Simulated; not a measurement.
# Magnetic state of CrSBr from several starts, part 2 of 2

A self-consistent run ends on one state, which hangs on the start. Several orders of CrSBr are therefore started and their energies compared.

Plane-wave spin-polarised DFT; first run at PBEsol with U = 3.5 eV on Cr d; each input names its own settings.

So far, largest site moment (μB): step 2 (order 1, typed as ferro ++) 2.95; step 3 (start 2: antiferro q=(1/2,0,0) +−+−) 2.89; step 4 (run 3 (antiferro +−)) 2.90.

## 5. Order 4, typed as antiferro q=(0,1/2,0) +−+−

Level of this step: PBEsol with U = 3.5 eV on Cr d; plane-wave spin-polarised DFT, collinear, default PAW files, self-consistent single point.

The shells start from the occupation matrices of the lowest run so far, in the hope that the orders share one orbital state.

This order needs a doubled cell of 12 atoms.

Contents of input.yaml:

```yaml
crystal:
  lattice:
    - [3.54045614, 0.0, 0.0]
    - [0.0, 9.5109437, 0.0]
    - [0.0, 0.0, 8.39404235]
  atoms:
    - { symbol: Cr, position: [0.5, 0.0, 0.8787434], spin: 3.0 }
    - { symbol: Cr, position: [0.5, 0.5, 0.8787434], spin: -3.0 }
    - { symbol: Cr, position: [0.0, 0.25, 0.1212566], spin: 3.0 }
    - { symbol: Cr, position: [0.0, 0.75, 0.1212566], spin: -3.0 }
    - { symbol: S, position: [0.5, 0.25, 0.92950143] }
    - { symbol: S, position: [0.5, 0.75, 0.92950143] }
    - { symbol: S, position: [0.0, 0.0, 0.07049857] }
    - { symbol: S, position: [0.0, 0.5, 0.07049857] }
    - { symbol: Br, position: [0.0, 0.0, 0.66595786] }
    - { symbol: Br, position: [0.0, 0.5, 0.66595786] }
    - { symbol: Br, position: [0.5, 0.25, 0.33404214] }
    - { symbol: Br, position: [0.5, 0.75, 0.33404214] }
magnetization:
  spin_polarized: true
kpoints:
  mp_grid: { grid: [10, 4, 4] }
hamiltonian:
  xc: pbesol
  hubbard:
    occupation_matrices:
      a0_more:
        matrix:
          - [0.8644, 0.0, 0.0, -0.2072, 0.0]
          - [0.0, 0.5448, 0.0, 0.0, 0.0]
          - [0.0, 0.0, 0.9799, 0.0, 0.0]
          - [-0.2072, 0.0, 0.0, 0.6346, 0.0]
          - [0.0, 0.0, 0.0, 0.0, 0.9869]
      a0_less:
        matrix:
          - [0.1038, 0.0, 0.0, 0.076, 0.0]
          - [0.0, 0.2525, 0.0, 0.0, 0.0]
          - [0.0, 0.0, 0.0622, 0.0, 0.0]
          - [0.076, 0.0, 0.0, 0.2008, 0.0]
          - [0.0, 0.0, 0.0, 0.0, 0.0627]
      a1_more:
        matrix:
          - [0.8644, 0.0, 0.0, -0.2072, 0.0]
          - [0.0, 0.5448, 0.0, 0.0, 0.0]
          - [0.0, 0.0, 0.9799, 0.0, 0.0]
          - [-0.2072, 0.0, 0.0, 0.6346, 0.0]
          - [0.0, 0.0, 0.0, 0.0, 0.9869]
      a1_less:
        matrix:
          - [0.1038, 0.0, 0.0, 0.076, 0.0]
          - [0.0, 0.2525, 0.0, 0.0, 0.0]
          - [0.0, 0.0, 0.0622, 0.0, 0.0]
          - [0.076, 0.0, 0.0, 0.2008, 0.0]
          - [0.0, 0.0, 0.0, 0.0, 0.0627]
    sites:
      - { site: 0, l: d, u_eff: 3.5, starting_ns: [{ spin: up, occupation_matrix: a0_more }, { spin: down, occupation_matrix: a0_less }] }
      - { site: 1, l: d, u_eff: 3.5, starting_ns: [{ spin: up, occupation_matrix: a0_less }, { spin: down, occupation_matrix: a0_more }] }
      - { site: 2, l: d, u_eff: 3.5, starting_ns: [{ spin: up, occupation_matrix: a1_more }, { spin: down, occupation_matrix: a1_less }] }
      - { site: 3, l: d, u_eff: 3.5, starting_ns: [{ spin: up, occupation_matrix: a1_less }, { spin: down, occupation_matrix: a1_more }] }
    projectors: ortho-atomic
scf:
  occupations: { method: fermi_dirac, width: 0.05 }
  lower_state_search: "off"
checkpoint:
  write: ground.run
  compress: false
  write_wavefunctions: false
  write_every: 100000
```

Launch:

```sh
$ dft run input.yaml --threads 4 --pin off --max-ram 8192MiB --backend cpu --events-out ev --progress --plain --runs-dir out
```

Numbers of over 12 decimals in the logs are rounded to 6 here.

The program printed:

```text
[...]
Crystal: 12 atoms, lattice volume = 282.653 Å³
Basis set: ecut = 420 eV, 5481 PW (Γ)
Bands: 72, of which v1, the nominal top of the filled ones, is band 54 counted from 1 (53 counted from 0)
Symmetry: 4 space group operations
[...]
k-points: 60 of 160
[...]
Starting moments: Σ|m| = 12 μB on 4 of 12 sites
[...]
Free energy (F): -27882.547406 eV
[...]
Internal energy: -27882.547406 eV  (E = F + TS)
E sigma→0 (E₀):  -27882.547406 eV
Entropy (-TS):   -0.000000 eV (-0.000 meV/atom)
Fermi energy:    5.567882 eV
[...]
--- Specified on-site occupations, and those of the state reported ---
  electrons in the specified blocks: 18.7704 specified, 18.7414 found
[...]
Occupation matrices written to <dir>
[key lines of the parts left out:]
SCF converged after 17 iterations
Magnetization: 0.0000 μB (54.0000 up, 54.0000 down)
```

Wall time 32 s (4 threads of Arm Neoverse V2, shared host); peak memory 2.1 GiB; 2.1 min of CPU time.

The run ends antiferromagnetic, with moments up to 2.94 μB, 14.1 meV an atom above the first run in free energy.

## 6. Run 5 (antiferro q=(1/2,1/2,0) +−+−)

To compare like with like, the orbital state of the lowest run so far is carried over.

This order needs a doubled cell of 12 atoms.

This run holds the same structure in another cell (a 3.540 → 7.081 Å, b 9.511 → 5.929 Å, γ 90.0 → 53.3°).

input.yaml, the sections that differ from step 5:

```yaml
crystal:
  lattice:
    - [7.08091228, 0.0, 0.0]
    - [3.54045614, 4.75547185, 0.0]
    - [0.0, 0.0, 8.39404235]
  atoms:
    - { symbol: Cr, position: [0.25, 0.0, 0.8787434], spin: 3.0 }
    - { symbol: Cr, position: [0.75, 0.0, 0.8787434], spin: -3.0 }
    - { symbol: Cr, position: [0.75, 0.5, 0.1212566], spin: 3.0 }
    - { symbol: Cr, position: [0.25, 0.5, 0.1212566], spin: -3.0 }
    - { symbol: S, position: [0.0, 0.5, 0.92950143] }
    - { symbol: S, position: [0.5, 0.5, 0.92950143] }
    - { symbol: S, position: [0.0, 0.0, 0.07049857] }
    - { symbol: S, position: [0.5, 0.0, 0.07049857] }
    - { symbol: Br, position: [0.0, 0.0, 0.66595786] }
    - { symbol: Br, position: [0.5, 0.0, 0.66595786] }
    - { symbol: Br, position: [0.0, 0.5, 0.33404214] }
    - { symbol: Br, position: [0.5, 0.5, 0.33404214] }
kpoints:
  mp_grid: { grid: [6, 7, 4] }
# magnetization, hamiltonian, scf, checkpoint: as in step 5
```

The program printed:

```text
[...]
Crystal: 12 atoms, lattice volume = 282.653 Å³
Basis set: ecut = 420 eV, 5493 PW (Γ)
Bands: 72, of which v1, the nominal top of the filled ones, is band 54 counted from 1 (53 counted from 0)
Symmetry: 4 space group operations
[...]
k-points: 66 of 168
[...]
Starting moments: Σ|m| = 12 μB on 4 of 12 sites
[...]
Free energy (F): -27882.420341 eV
[...]
Internal energy: -27882.420340 eV  (E = F + TS)
E sigma→0 (E₀):  -27882.420340 eV
Entropy (-TS):   -0.000001 eV (-0.000 meV/atom)
Fermi energy:    5.503275 eV
[...]
--- Specified on-site occupations, and those of the state reported ---
  electrons in the specified blocks: 18.7704 specified, 18.7315 found
[...]
Occupation matrices written to <dir>
[key lines of the parts left out:]
SCF converged after 17 iterations
Magnetization: 0.0000 μB (54.0000 up, 54.0000 down)
```

Run time: 36 s. Hardware: 4 threads; peak memory 2.3 GiB.

The run ends antiferromagnetic, with moments up to 2.90 μB, 24.7 meV an atom above the first run in free energy.

## 7. Ranking

Lowest of the starts tried; no proof of the ground state. Ranking, by row:

| typed order | final state | order kept | energy over the lowest (meV an atom) | energy (meV a magnetic atom) | largest moment (μB) | net moment (μB a cell) | atoms |
| --- | --- | --- | --- | --- | --- | --- | --- |
| ferro ++ | ferromagnetic | yes | 0 | 0 | 2.949 | 6 | 6 |
| antiferro q=(0,1/2,0) +-+- | antiferromagnetic | yes | 14.12 | 42.35 | 2.942 | 0 | 12 |
| antiferro q=(1/2,0,0) +-+- | antiferromagnetic | yes | 21.48 | 64.45 | 2.888 | 0 | 12 |
| antiferro +- | antiferromagnetic | yes | 21.89 | 65.68 | 2.898 | 0 | 6 |
| antiferro q=(1/2,1/2,0) +-+- | antiferromagnetic | yes | 24.71 | 74.12 | 2.903 | 0 | 12 |

## 8. Check by the couplings

Couplings from a run on the lowest state (constrained moments), the nearest shells, then any above a tenth of the largest J:

| pair | distance (Å) | mean J (meV) | range within the shell (meV) |
| --- | --- | --- | --- |
| Cr–Cr | 3.54 | 8.56 | 0 |
| Cr–Cr | 3.60 | 7.75 | 0 |
| Cr–Cr | 4.76 | 2.87 | 0 |
| Cr–Cr | 5.93 | -0.167 | 0 |
| Cr–Cr | 6.16 | 0.0567 | 0 |
| Cr–Cr | 7.02 | 0.0299 | 0 |
| Cr–Cr | 7.08 | -0.694 | 0 |
| Cr–Cr | 7.63 | 0.533 | 0 |

With E = −Σ J e·e over ordered pairs, summed pair by pair out to 11.94 Å, the orders cost (meV a magnetic atom):

| typed order | self-consistent | from the couplings |
| --- | --- | --- |
| ferro ++ | 0.0 | 0.0 |
| antiferro q=(0,1/2,0) +-+- | 42.4 | 43.6 |
| antiferro q=(1/2,0,0) +-+- | 64.4 | 66.5 |
| antiferro +- | 65.7 | 66.8 |
| antiferro q=(1/2,1/2,0) +-+- | 74.1 | 79.4 |

## 9. Outcome

- lowest state found: ferromagnetic (typed ferro ++)
- largest site moment in that state: 2.95 μB
- net moment a cell in that state: 6 μB
- next state: antiferromagnetic, 42.4 meV a magnetic atom higher

In words: Of the runs that finished, the ferromagnetic state from the start «ferro ++» lies lowest, with moments up to 2.95 μB, 42 meV a magnetic atom below the next, an antiferromagnetic state. The moments on Cr change by no more than 3 % between the orders, so they keep their size. The couplings rank the orders as the self-consistent runs do; the largest miss is 5.23 meV, on an order at 74.1 meV.

To bear in mind: The k meshes of the cells are not all equivalent, which blurs small differences. Only 5 distinct collinear end states were compared; further patterns, canted and longer-period orders are not in the ranking. Computed site moments are spin alone, and a bulk measurement is set against the net moment of the parallel state; measured ones hold the orbital part as well. The cell is a computed entry of a database, at its computed volume; whether it is the phase that this substance takes at low temperature was not checked, so the results belong to this structure alone.

Computed beside measured:

| quantity | measured | PBEsol with U = 3.5 eV on Cr d |
| --- | --- | --- |
| moment (net of the parallel state, a Cr) (μB) | 2.75 | 3.00 (+9.1 %) |

Measured values from arxiv:2203.09582 (2022).

**Verdict.** The moment is off by +9.1 %. No cell relaxation is part of this session.

[Logs and program files are shortened in this print: banners, set-up blocks, solver, clock and traceback lines can be left out without a mark of their own.]

[Logs are printed without paths, hosts, clocks, repeated set-up lines and the standing remarks that a program may print on its own settings, such as how far it seeks lower states.]

[Hosts, paths, dates, database ids (printed as entryN), source tags and the programs' standing remarks are cut or masked in the printed files.]

[Where a cell is said to come from a database of computed structures, the database is the Materials Project.]
